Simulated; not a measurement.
# K_Al in Al2O3 (R-3c), charge −1

One charge state (−1) of a substitutional impurity in Al2O3 (R-3c), run in a cell of 80 host atoms with 1 Al taken out and 1 K put in.

Method: plane-wave PAW DFT, PBEsol; relaxation and single points of a defect supercell at fixed charge in a uniform background.

## (1) The structure

The cell holds 80 atoms: 31 Al, 1 K and 48 O. Cell: a = 10.278 Å, b = 10.278 Å, c = 10.278 Å, α = 55.3°, β = 55.3°, γ = 55.3°. It derives from Al2O3 (space group R-3c). Nearest the centre at fractional (0.426, 0.426, 0.426): K2 at 0.00 Å, O49 at 1.86 Å, O20 at 1.86 Å, O26 at 1.86 Å, O47 at 1.97 Å, O25 at 1.97 Å, O18 at 1.97 Å, Al1 at 2.66 Å. The cell carries charge −1.

Coordinates:

```xyz
80
Lattice="4.7733 2.7559 8.6752 -4.7733 2.7559 8.6752 0.0000 -5.5117 8.6752" Properties=species:S:1:pos:R:3 pbc="T T T"
Al    0.0000    0.0000    8.4317
K     0.0000    0.0000   11.0876
Al    0.0000    0.0000    1.9253
Al    0.0000    0.0000    4.5811
O     0.9268   -1.3779    5.4220
O     1.6567    0.1137    7.5908
O    -1.6567   -0.1137    5.4220
O     0.7299    1.4916    5.4220
O    -0.7299   -1.4916    7.5908
O    -0.9268    1.3779    7.5908
Al    0.0000   -2.7559   12.7694
Al    0.0000   -2.7559   15.4252
Al    0.0000   -2.7559    6.2629
Al    0.0000   -2.7559    8.9188
O     0.9268   -4.1338    9.7597
O     1.6567   -2.6422   11.9285
O    -1.6567   -2.8696    9.7597
O     0.7299   -1.2642    9.7597
O    -0.7299   -4.2475   11.9285
O    -0.9268   -1.3779   11.9285
Al   -2.3867    1.3779   12.7694
Al   -2.3867    1.3779   15.4252
Al   -2.3867    1.3779    6.2629
Al   -2.3867    1.3779    8.9188
O    -1.4598    0.0000    9.7597
O    -0.7299    1.4916   11.9285
O    -4.0434    1.2642    9.7597
O    -1.6567    2.8696    9.7597
O    -3.1166   -0.1137   11.9285
O    -3.3135    2.7559   11.9285
Al   -2.3867   -1.3779   17.1070
Al   -2.3867   -1.3779   19.7628
Al   -2.3867   -1.3779   10.6005
Al   -2.3867   -1.3779   13.2564
O    -1.4598   -2.7559   14.0973
O    -0.7299   -1.2642   16.2661
O    -4.0434   -1.4916   14.0973
O    -1.6567    0.1137   14.0973
O    -3.1166   -2.8696   16.2661
O    -3.3135    0.0000   16.2661
Al    2.3867    1.3779   12.7694
Al    2.3867    1.3779   15.4252
Al    2.3867    1.3779    6.2629
Al    2.3867    1.3779    8.9188
O     3.3135    0.0000    9.7597
O     4.0434    1.4916   11.9285
O     0.7299    1.2642    9.7597
O     3.1166    2.8696    9.7597
O     1.6567   -0.1137   11.9285
O     1.4598    2.7559   11.9285
Al    2.3867   -1.3779   17.1070
Al    2.3867   -1.3779   19.7628
Al    2.3867   -1.3779   10.6005
Al    2.3867   -1.3779   13.2564
O     3.3135   -2.7559   14.0973
O     4.0434   -1.2642   16.2661
O     0.7299   -1.4916   14.0973
O     3.1166    0.1137   14.0973
O     1.6567   -2.8696   16.2661
O     1.4598    0.0000   16.2661
Al    0.0000    2.7559   17.1070
Al    0.0000    2.7559   19.7628
Al    0.0000    2.7559   10.6005
Al    0.0000    2.7559   13.2564
O     0.9268    1.3779   14.0973
O     1.6567    2.8696   16.2661
O    -1.6567    2.6422   14.0973
O     0.7299    4.2475   14.0973
O    -0.7299    1.2642   16.2661
O    -0.9268    4.1338   16.2661
Al    0.0000    0.0000   21.4446
Al    0.0000    0.0000   24.1004
Al    0.0000    0.0000   14.9382
Al    0.0000    0.0000   17.5940
O     0.9268   -1.3779   18.4349
O     1.6567    0.1137   20.6037
O    -1.6567   -0.1137   18.4349
O     0.7299    1.4916   18.4349
O    -0.7299   -1.4916   20.6037
O    -0.9268    1.3779   20.6037
```

Screening for the image-charge correction: ε∞ = (3.29, 3.29, 3.26), ε0 = (9.66, 9.66, 11.75), from a response run on this crystal (DFPT, PBEsol) at that run's own cell.

The cell's shortest repeat is 9.5 Å.

The total moment is held at 1 μB.

## (2) Relaxing the atoms, PBEsol

Random displacements of about 0.05 Å break the site symmetry at the start, so that the relaxation can reach a distorted minimum if there is one. Forces are taken at one point at (¼, ¼, ¼). The cell holds 1 electron more than the neutral one, with a uniform background that keeps it neutral on the whole. The electron count is odd, so at least one spin is unpaired; this run locks the moment at 1 μB.

Contents of qm1_M1.relax/input.yaml:

```yaml
crystal:
  lattice:
    - [2.38665266, 1.37793456, 4.33762254]
    - [-2.38665266, 1.37793456, 4.33762254]
    - [0.0, -2.75586912, 4.33762254]
  atoms:
    - { symbol: Al, position: [0.6479532, 0.6479532, 0.6479532] }
    - { symbol: Al, position: [0.8520468, 0.8520468, 0.8520468] }
    - { symbol: Al, position: [0.1479532, 0.1479532, 0.1479532] }
    - { symbol: Al, position: [0.3520468, 0.3520468, 0.3520468] }
    - { symbol: O, position: [0.44416831, 0.05583169, 0.75] }
    - { symbol: O, position: [0.94416831, 0.25, 0.55583169] }
    - { symbol: O, position: [0.05583169, 0.75, 0.44416831] }
    - { symbol: O, position: [0.75, 0.44416831, 0.05583169] }
    - { symbol: O, position: [0.25, 0.55583169, 0.94416831] }
    - { symbol: O, position: [0.55583169, 0.94416831, 0.25] }
  supercell: [2, 2, 2]
  defects: [{ substitution: { at: 1, symbol: K } }]
total_charge: -1
basis:
  ecutwfc: 420
  xc_grid: 2
hamiltonian:
  xc: pbesol
  pseudopotentials: { kind: paw, paw: { folder: soft_1 }, xc_functional: pbe }
kpoints:
  mp_grid: { grid: [1, 1, 1], shift: [0.25, 0.25, 0.25] }
magnetization:
  spin_polarized: true
  initial_magnetization: 1
  spin_locking: { lock_magnetization: hard }
scf:
  occupations: { method: fixed }
  max_iter: 60
output:
  forces: true
  charged_corrections: { epsilon: [3.29, 3.29, 3.26], static_epsilon: [9.66, 9.66, 11.75] }
relax:
  f_tol: 0.02
  max_steps: 80
  random_displacement: { amplitude: 0.05, seed: 8384 }
checkpoint:
  write: "../qm1_M1.relax.run"
  compress: false
  write_wavefunctions: true
  write_every: 100000
```

Launch:

```bash
dft run input.yaml --threads 4 --pin off --max-ram 7536MiB --backend cpu --events-out ev --progress --plain --runs-dir out
```

Numbers of over 12 decimals in the logs are rounded to 6 here.

Log:

```text
[... repeated set-up lines and file paths are left out, and long positions are rounded to six places ...]
Engine: dft, aarch64-unknown-linux-gnu
Pseudopotentials: kind: paw
Pseudopotential: Al, paw, valence charge 3, recommended cutoff 420 eV (normal), soft_1/Al.paw
Pseudopotential: K, paw, valence charge 9, recommended cutoff 420 eV (normal), soft_1/K.paw
Pseudopotential: O, paw, valence charge 6, recommended cutoff 420 eV (normal), soft_1/O.paw
Functional definition: PBEsol
  exchange = pbesol_x
  correlation = pbesol_c
Crystal: 80 atoms, lattice volume = 684.717 Å³
Basis set: ecut = 420 eV, 13355 PW (Γ), exchange–correlation on 144×144×144 points (8 copies of the dense FFT grid, shifted against one another)
Bands: 276, of which v1, the nominal top of the filled ones, is band 196 counted from 1 (195 counted from 0)
Symmetry: 1 space group operations
k-points: 1
Non-local potential: Al, projectors of the file, l = 0: 2, l = 1: 2, l = 2: 1
Non-local potential: K, projectors of the file, l = 0: 3, l = 1: 2, l = 2: 2
Non-local potential: O, projectors of the file, l = 0: 2, l = 1: 2, l = 2: 1
PAW form: soft (Blöchl's): semilocal exchange-correlation on the pseudo side does not see the compensation charge
PAW frozen core: Al, regenerated for the run's functional, and the local potential with it (the file was generated under x = pbe(κ = 0.804, μ = 0.219515), c = pbe(β = 0.066725))
PAW frozen core: K, regenerated for the run's functional, and the local potential with it (the file was generated under x = pbe(κ = 0.804, μ = 0.219515), c = pbe(β = 0.066725))
PAW frozen core: O, regenerated for the run's functional, and the local potential with it (the file was generated under x = pbe(κ = 0.804, μ = 0.219515), c = pbe(β = 0.066725))
PAW one-centre angular grid: Al, 110 points (default); XC on 64 Gauss nodes
PAW one-centre angular grid: K, 110 points (default); XC on 64 Gauss nodes
PAW one-centre angular grid: O, 110 points (default); XC on 64 Gauss nodes
Initial density: superposition of atomic densities (chi_scale 0.1, normalization cell, long waves kept (reshape's long-wave potential 0.21 eV rms))
Starting moments: Σ|m| = 1 μB on 80 of 80 sites
Initial wavefunctions: pseudopotential atomic-orbital guess
Functional: x = pbesol(κ = 0.804, μ = 0.123457), c = pbesol(β = 0.046)
SCF iter   1: F=—  HF=-44825.202946 eV  |F-HF|=—  |Δ(HF+E_count)|=         —  Δρ=5.82e-2 (↑5.82e-2 ↓5.73e-2)  dr2=1.13e2  dr2_m=5.86e-2  M=1.000 μB ∫|m|=1.008 μB  β_m=0.30  ethr=3.10e-3  ⟨swp⟩=7.0  Hψ=2274  notcnv=0  defer=150
preconditioner: auto → Resta (q_TF=auto, 2.485 Å⁻¹)  ε∞=3.4  [insulator: Δε(μ)=0.022 eV  Ē_g=18.209 eV  n_scr=174 (ndim 8)  ℏωp=28.0 eV  f_vac=0.000  ε∞_Penn≈3.4]
spin=Collinear: Resta preconditioning applied to the charge; magnetization (m = ρ↑ − ρ↓) channel mixes plain (no charge-response kernel on spin).
SCF iter   2: F=—  HF=-44802.518141 eV  |F-HF|=—  |Δ(HF+E_count)|=    2.27e1  Δρ=2.97e-2 (↑2.97e-2 ↓2.93e-2)  dr2=2.95e1  dr2_m=1.95e-1  M=1.000 μB ∫|m|=1.046 μB  β_m=0.44  ethr=3.10e-3  ⟨swp⟩=3.0  Hψ=974  notcnv=0  defer=157
SCF iter   3: F=—  HF=-44795.024409 eV  |F-HF|=—  |Δ(HF+E_count)|=    7.49e0  Δρ=2.29e-2 (↑1.32e-2 ↓2.29e-2)  dr2=6.53e0  dr2_m=4.72e-1  M=1.000 μB ∫|m|=1.114 μB  β_m=0.48  ethr=3.10e-3  ⟨swp⟩=2.5  Hψ=1175  notcnv=0  defer=157
SCF iter   4: F=—  HF=-44794.469286 eV  |F-HF|=—  |Δ(HF+E_count)|=   5.55e-1  Δρ=1.54e-2 (↑8.34e-3 ↓1.54e-2)  dr2=2.76e0  dr2_m=1.87e-1  M=1.000 μB ∫|m|=1.087 μB  β_m=0.46  ethr=1.67e-3  ⟨swp⟩=2.0  Hψ=588  notcnv=0  defer=156
SCF iter   5: F=—  HF=-44794.121257 eV  |F-HF|=—  |Δ(HF+E_count)|=   3.48e-1  Δρ=1.50e-2 (↑3.61e-3 ↓1.50e-2)  dr2=1.99e0  dr2_m=2.83e-1  M=1.000 μB ∫|m|=1.106 μB  β_m=0.41  ethr=7.05e-4  ⟨swp⟩=2.0  Hψ=585  notcnv=0  defer=157
SCF iter   6: F=—  HF=-44794.020863 eV  |F-HF|=—  |Δ(HF+E_count)|=   1.00e-1  Δρ=1.22e-2 (↑2.15e-3 ↓1.22e-2)  dr2=1.22e0  dr2_m=2.09e-1  M=1.000 μB ∫|m|=1.102 μB  β_m=0.36  ethr=5.08e-4  ⟨swp⟩=2.0  Hψ=582  notcnv=0  defer=157
SCF iter   7: F=—  HF=-44793.923188 eV  |F-HF|=—  |Δ(HF+E_count)|=   9.77e-2  Δρ=5.51e-3 (↑1.14e-3 ↓5.51e-3)  dr2=2.23e-1  dr2_m=4.85e-2  M=1.000 μB ∫|m|=1.071 μB  β_m=0.61  ethr=3.13e-4  ⟨swp⟩=2.0  Hψ=415  notcnv=0  defer=155
SCF iter   8: F=—  HF=-44793.931029 eV  |F-HF|=—  |Δ(HF+E_count)|=   7.84e-3  Δρ=1.11e-2 (↑3.56e-4 ↓1.11e-2)  dr2=8.45e-1  dr2_m=1.88e-1  M=1.000 μB ∫|m|=1.082 μB  β_m=0.46  ethr=5.70e-5  ⟨swp⟩=2.0  Hψ=745  notcnv=0  defer=157  recentre
SCF iter   9: F=—  HF=-44793.923420 eV  |F-HF|=—  |Δ(HF+E_count)|=   7.61e-3  Δρ=4.70e-3 (↑4.47e-4 ↓4.70e-3)  dr2=1.51e-1  dr2_m=3.60e-2  M=1.000 μB ∫|m|=1.078 μB  β_m=0.39  ethr=5.70e-5  ⟨swp⟩=2.0  Hψ=680  notcnv=0  defer=156
SCF iter  10: F=—  HF=-44793.917812 eV  |F-HF|=—  |Δ(HF+E_count)|=   5.61e-3  Δρ=2.51e-3 (↑2.06e-4 ↓2.51e-3)  dr2=4.52e-2  dr2_m=1.03e-2  M=1.000 μB ∫|m|=1.065 μB  β_m=0.61  ethr=3.87e-5  ⟨swp⟩=1.0  Hψ=401  notcnv=0  defer=155
SCF iter  11: F=—  HF=-44793.920143 eV  |F-HF|=—  |Δ(HF+E_count)|=   2.33e-3  Δρ=6.40e-3 (↑9.49e-5 ↓6.40e-3)  dr2=2.91e-1  dr2_m=6.38e-2  M=1.000 μB ∫|m|=1.065 μB  β_m=0.74  ethr=1.16e-5  ⟨swp⟩=1.5  Hψ=493  notcnv=0  defer=157  recentre
SCF iter  12: F=—  HF=-44793.917917 eV  |F-HF|=—  |Δ(HF+E_count)|=   2.23e-3  Δρ=2.35e-3 (↑7.01e-5 ↓2.35e-3)  dr2=3.91e-2  dr2_m=8.73e-3  M=1.000 μB ∫|m|=1.065 μB  β_m=0.58  ethr=1.16e-5  ⟨swp⟩=2.0  Hψ=407  notcnv=0  defer=156
SCF iter  13: F=—  HF=-44793.917501 eV  |F-HF|=—  |Δ(HF+E_count)|=   4.15e-4  Δρ=1.82e-3 (↑1.94e-5 ↓1.82e-3)  dr2=2.38e-2  dr2_m=5.23e-3  M=1.000 μB ∫|m|=1.064 μB  β_m=0.67  ethr=1.00e-5  ⟨swp⟩=1.0  Hψ=401  notcnv=0  defer=155
SCF iter  14: F=—  HF=-44793.917009 eV  |F-HF|=—  |Δ(HF+E_count)|=   4.92e-4  Δρ=4.49e-4 (↑1.37e-5 ↓4.49e-4)  dr2=1.51e-3  dr2_m=3.12e-4  M=1.000 μB ∫|m|=1.061 μB  β_m=0.61  ethr=6.09e-6  ⟨swp⟩=1.0  Hψ=401  notcnv=0  defer=153
SCF iter  15: F=—  HF=-44793.917446 eV  |F-HF|=—  |Δ(HF+E_count)|=   4.38e-4  Δρ=2.29e-4 (↑7.84e-6 ↓2.29e-4)  dr2=3.66e-4  dr2_m=8.30e-5  M=1.000 μB ∫|m|=1.061 μB  β_m=0.55  ethr=3.86e-7  ⟨swp⟩=1.0  Hψ=475  notcnv=0  defer=153
SCF iter  16: F=—  HF=-44793.917444 eV  |F-HF|=—  |Δ(HF+E_count)|=   1.98e-6  Δρ=1.93e-4 (↑4.73e-6 ↓1.93e-4)  dr2=2.64e-4  dr2_m=5.88e-5  M=1.000 μB ∫|m|=1.061 μB  β_m=0.45  ethr=9.37e-8  ⟨swp⟩=1.0  Hψ=401  notcnv=0  defer=153
SCF iter  17: F=—  HF=-44793.917440 eV  |F-HF|=—  |Δ(HF+E_count)|=   4.07e-6  Δρ=5.13e-5 (↑2.24e-6 ↓5.13e-5)  dr2=1.89e-5  dr2_m=4.05e-6  M=1.000 μB ∫|m|=1.061 μB  β_m=0.48  ethr=6.76e-8  ⟨swp⟩=1.0  Hψ=401  notcnv=0  defer=153
[...]
SCF iter   2: F=—  HF=-44803.122579 eV  |F-HF|=—  |Δ(HF+E_count)|=   6.36e-4  Δρ=1.68e-3 (↑1.66e-4 ↓1.68e-3)  dr2=2.85e-2  dr2_m=4.00e-3  M=1.000 μB ∫|m|=1.091 μB  β_m=0.20  ethr=9.52e-7  ⟨swp⟩=2.0  Hψ=721  notcnv=0  defer=156  recentre
SCF iter   3: F=—  HF=-44803.121760 eV  |F-HF|=—  |Δ(HF+E_count)|=   8.19e-4  Δρ=2.70e-4 (↑1.20e-4 ↓2.70e-4)  dr2=6.23e-4  dr2_m=1.45e-4  M=1.000 μB ∫|m|=1.091 μB  β_m=0.28  ethr=9.52e-7  ⟨swp⟩=2.0  Hψ=416  notcnv=0  defer=151
SCF iter   4: F=—  HF=-44803.121689 eV  |F-HF|=—  |Δ(HF+E_count)|=   7.05e-5  Δρ=6.65e-5 (↑4.68e-5 ↓6.65e-5)  dr2=5.47e-5  dr2_m=8.06e-6  M=1.000 μB ∫|m|=1.091 μB  β_m=0.33  ethr=1.59e-7  ⟨swp⟩=2.0  Hψ=792  notcnv=0  defer=151
SCF iter   5: F=—  HF=-44803.122171 eV  |F-HF|=—  |Δ(HF+E_count)|=   4.82e-4  Δρ=6.25e-5 (↑2.18e-5 ↓6.25e-5)  dr2=3.12e-5  dr2_m=7.44e-6  M=1.000 μB ∫|m|=1.091 μB  β_m=0.29  ethr=1.40e-8  ⟨swp⟩=2.0  Hψ=703  notcnv=0  defer=151
SCF iter   6: F=—  HF=-44803.122170 eV  |F-HF|=—  |Δ(HF+E_count)|=   1.16e-6  Δρ=2.39e-5 (↑1.38e-5 ↓2.39e-5)  dr2=5.12e-6  dr2_m=1.05e-6  M=1.000 μB ∫|m|=1.091 μB  β_m=0.52  ethr=7.97e-9  ⟨swp⟩=2.0  Hψ=551  notcnv=0  defer=151
SCF iter   7: F=—  HF=-44803.122170 eV  |F-HF|=—  |Δ(HF+E_count)|=   2.82e-7  Δρ=1.04e-5 (↑3.39e-6 ↓1.04e-5)  dr2=1.20e-6  dr2_m=1.24e-7  M=1.000 μB ∫|m|=1.091 μB  β_m=0.50  ethr=1.31e-9  ⟨swp⟩=2.0  Hψ=792  notcnv=0  defer=151
SCF iter   8: F=—  HF=-44803.122170 eV  |F-HF|=—  |Δ(HF+E_count)|=   4.26e-8  Δρ=3.99e-6 (↑1.48e-6 ↓3.99e-6)  dr2=1.14e-7  dr2_m=2.65e-8  M=1.000 μB ∫|m|=1.091 μB  β_m=0.69  ethr=3.06e-10  ⟨swp⟩=2.0  Hψ=403  notcnv=0  defer=151
SCF iter   9: F=—  HF=-44803.122170 eV  |F-HF|=—  |Δ(HF+E_count)|=   1.29e-8  Δρ=3.77e-6 (↑6.57e-7 ↓3.77e-6)  dr2=1.32e-7  dr2_m=2.11e-8  M=1.000 μB ∫|m|=1.091 μB  β_m=0.69  ethr=2.56e-11  ⟨swp⟩=3.0  Hψ=1244  notcnv=0
iter 10 did not close the SCF: its close was put off for a magnetic moment that had not settled (scf_convergence_deferred on its scf_iter line)
SCF iter  10: F=-44803.122170 eV  HF=-44803.122170 eV  |F-HF|=1.88e-8  |Δ(HF+E_count)|=   4.26e-9  Δρ=1.36e-6 (↑3.26e-7 ↓1.36e-6)  dr2=2.15e-8  dr2_m=2.28e-9  M=1.000 μB ∫|m|=1.091 μB  β_m=0.68  ethr=2.56e-11  ⟨swp⟩=2.0  Hψ=1266  notcnv=0
iter 11 did not close the SCF: its close was put off for a magnetic moment that had not settled (scf_convergence_deferred on its scf_iter line)
SCF iter  11: F=-44803.122170 eV  HF=-44803.122170 eV  |F-HF|=9.94e-9  |Δ(HF+E_count)|=  5.31e-10  Δρ=1.12e-6 (↑1.25e-7 ↓1.12e-6)  dr2=1.17e-8  dr2_m=1.84e-9  M=1.000 μB ∫|m|=1.091 μB  β_m=0.59  ethr=5.50e-12  ⟨swp⟩=1.0  Hψ=964  notcnv=0
SCF iter  12: F=-44803.122170 eV  HF=-44803.122170 eV  |F-HF|=4.85e-9  |Δ(HF+E_count)|=  2.33e-10  Δρ=7.69e-7 (↑6.54e-8 ↓7.69e-7)  dr2=5.70e-9  dr2_m=8.61e-10  M=1.000 μB ∫|m|=1.091 μB  ethr=3.00e-12  ⟨swp⟩=1.0  Hψ=961  notcnv=0
SCF 15 converged in 12 iterations: F = -44803.122170 eV  dr2 = 5.70e-9
relax step  15: F+E_penalty+E_count = -44803.12216962 eV  Δ(F+E_penalty+E_count) = -2.969e-4 eV  max|allowed force component| = 1.282e-2 eV/Å  Δτ_max = 0.0067 Å  (12 SCF iters, accepted)
NSCF: frozen V_eff on 1 k-points
the band table was solved once a step of the walk had ended and its energy, with any forces and stress, was formed, with the checks that follow a solve (2808 applications of the Hamiltonian). They found nothing against the state; [...]
SCF converged after 12 iterations
Stability checked in part: among states of this total moment the steps that led to this state did not find it unstable. No probe was made; neither looks for a lower state of another moment (fixed_total_moment; see scf.lower_state_search)
Magnetization: 1.0000 μB (196.0000 up, 195.0000 down)
Absolute magnetization: 1.0920 μB (∫|ρ↑−ρ↓|, with the PAW one-centre terms)
Spin contamination: 0.0014 ħ² per cell (⟨S²⟩ above its minimum at these occupations)
Per-site moments (μB) at R_I (Å): [(-0.000122034, 0.778523), (0.050307, 0.873471), (-3.703583746009977e-5, 0.765943), [... 77 left out ...]
Free energy (F): -44803.122170 eV
Harris-Foulkes:  -44803.122170 eV  (|F-HF|=4.85e-9)
Internal energy: -44803.122170 eV  (E = F + TS)
E sigma→0 (E₀):  -44803.122170 eV
Fermi energy:    8.486259 (↑ 8.279037, ↓ 8.486259) eV
--- Per-component energies (eV) ---
  E_band       = 448.585664
  E_kinetic    = 9360.483373
  E_local      = -15988.085981  (includes V_loc(G=0)·N_el)
  E_nonlocal   = 2842.166061
  E_hartree    = 6030.721772
  E_xc         = -4791.086915
  E_vxc        = -5568.303247  (∫ρ·V_xc dr)
  E_paw        = -22490.323671  (= ΣΔE_a)
  E_vpaw       = -2259.156156  (= ΣTr[D̂ρ^β])
  E_aug_tail   = 0.038050  (compensation charges beyond the density's cutoff)
  E_ewald      = -19769.429874
  E_core_change = 2.395016  (= ΣΔE_core)
  E_smearing   = -0.000000  (= −TS)
  E_closure    = 0.000000  (closes the sum)
  E_deformation_potential = -18.776233  (in the stress; not in F)
  Σ components = -44803.122170   (vs F -44803.122170, Δ=0.00e0)
--- Forces (eV/Å), atoms counted from 1 ---
  atom   1  Al    -0.00079440    -0.00125330     0.00151475
  atom   2  K     -0.01281697    -0.00483702     0.00454381
  [... 15 atoms left out ...]
  atom  18  O      0.00133730    -0.00153320     0.00154256
  [... 1 atom left out ...]
  atom  20  O      0.00129954    -0.00386627    -0.00209384
  [... 4 atoms left out ...]
  atom  25  O      0.00021659    -0.00123171     0.00457422
  atom  26  O      0.00224130    -0.00451898     0.00169597
  [... 20 atoms left out ...]
  atom  47  O      0.00316281    -0.00014282     0.00324272
  [... 1 atom left out ...]
  atom  49  O      0.00631313     0.00344044     0.00162526
  [... 3 atoms left out ...]
  atom  53  Al    -0.00174980     0.00400464    -0.00003143
  [... 9 atoms left out ...]
  atom  63  Al    -0.00808501    -0.00286493    -0.00008741
  [... 17 atoms left out ...]
  max |Σ_I F_I| component: 4.92e-5 eV/Å
--- Charged-cell corrections in eV (Makov–Payne, q = -1.000 e, ε = [9.660, 9.660, 11.750]) ---
  F (periodic)     = -44803.122170  (uncorrected; the corrections below are reported, never added to it)
  E_corr1          = +0.228800  (monopole, q²α_M/2ε̄L, of the cell on which ε is isotropic)
  F Makov-Payne    = -44802.893370  (F + E_corr1; no measured alignment; for a localised charge, not one spread in a band: unchecked)
  no potential alignment in this run, which stands beside a crystal: run the host's input off dft write-host-input, and read the two finished runs by dft place-levels (neither reads a slab, a wire or a sheet, whose cell leaves a vacuum)
--- Band table (eV) ---
  k-point 0 ↑: bands = ["-18.1348", "-11.5443", "-11.0469", "-10.7913", [... 268 left out ...] "20.6004", "20.6710", "20.6911", "20.7421"]
  k-point 0 ↓: bands = ["-18.0630", "-11.5177", "-11.0056", "-10.6522", [... 268 left out ...] "20.6065", "20.6800", "20.7076", "20.7462"]
--- Relaxed structure (15 steps of the walk, 13 accepted, 0 SCFs on fresh bases) ---
  F+E_penalty+E_count = -44803.12216962 eV   max|allowed force component| = 1.282e-2 eV/Å
  atoms:
    - { symbol: Al, position: [0.329884, 0.329967, 0.329121] }
    - { symbol: K, position: [0.455957, 0.438053, 0.442988] }
    [... 15 atoms left out ...]
    - { symbol: O, position: [0.376327, 0.204858, 0.531044] }
    [... 1 atom left out ...]
    - { symbol: O, position: [0.234611, 0.476130, 0.666531] }
    [... 4 atoms left out ...]
    - { symbol: O, position: [0.207211, 0.531314, 0.375056] }
    - { symbol: O, position: [0.471284, 0.672391, 0.232032] }
    [... 20 atoms left out ...]
    - { symbol: O, position: [0.531633, 0.375861, 0.204135] }
    [... 1 atom left out ...]
    - { symbol: O, position: [0.677903, 0.223580, 0.475343] }
    [... 3 atoms left out ...]
    - { symbol: Al, position: [0.571567, 0.069722, 0.572400] }
    [... 9 atoms left out ...]
    - { symbol: Al, position: [0.569324, 0.573381, 0.073198] }
    [... 17 atoms left out ...]
```

Elapsed: 7 min, on 4 threads of Arm Neoverse V1, shared host; peak memory 2.3 GiB.

The steps of the relaxation:

```csv
step,energy less that of the first step (eV),largest force component (eV/Å)
1,0.0000,7.8242
2,-6.3726,3.4608
3,-8.6950,1.1014
4,-9.0706,0.7727
5,-9.1803,0.1708
6,-9.1870,0.1834
7,-9.1954,0.0372
8,-9.1977,0.0449
9,-8.9377,1.3830
10,-8.7559,0.8811
11,-9.2028,0.0813
12,-9.2033,0.0502
13,-9.2044,0.0199
14,-9.2044,0.0199
15,-9.2047,0.0128
```

Relaxation steps 9, 10 were tried and not accepted.

The atoms that moved most (Å, from the sites as typed, ahead of the random displacement, the mean shift of all atoms taken out):

```csv
atom,dx,dy,dz,length
K2,0.087,0.019,0.520,0.528
O49,0.513,-0.025,0.025,0.514
O26,-0.229,0.379,0.015,0.443
O20,-0.225,-0.340,0.029,0.408
Al1,0.001,0.002,0.157,0.157
O47,0.015,0.109,-0.107,0.153
O18,0.090,-0.064,-0.102,0.150
O25,-0.086,-0.035,-0.090,0.129
```

The largest force component ends at 0.0128 eV/Å, within the tolerance of 0.02 eV/Å. The energy fell by 9.20 eV, counted from the randomly displaced start.

Neighbours of K2 at the end:

```csv
atom,distance (Å)
O49,2.118
O26,2.152
O20,2.162
O47,2.467
O18,2.481
O25,2.535
O65,2.871
O57,2.903
Al53,2.910
Al63,2.921
```

(Part 1 of 2 ends here.)

[Logs are printed without paths, hosts, clocks, repeated set-up lines and the standing remarks that a program may print on its own settings, such as how far it seeks lower states.]

[Hosts, paths, dates, database ids (printed as entryN), source tags and the programs' standing remarks are cut or masked in the printed files.]

[A defect's name tells the site on which it was built; relaxed atoms can leave that site.]

[For some hosts the program warned that the k-mesh of the response run may be too coarse for force constants and the static dielectric constant; such warnings are not shown here.]
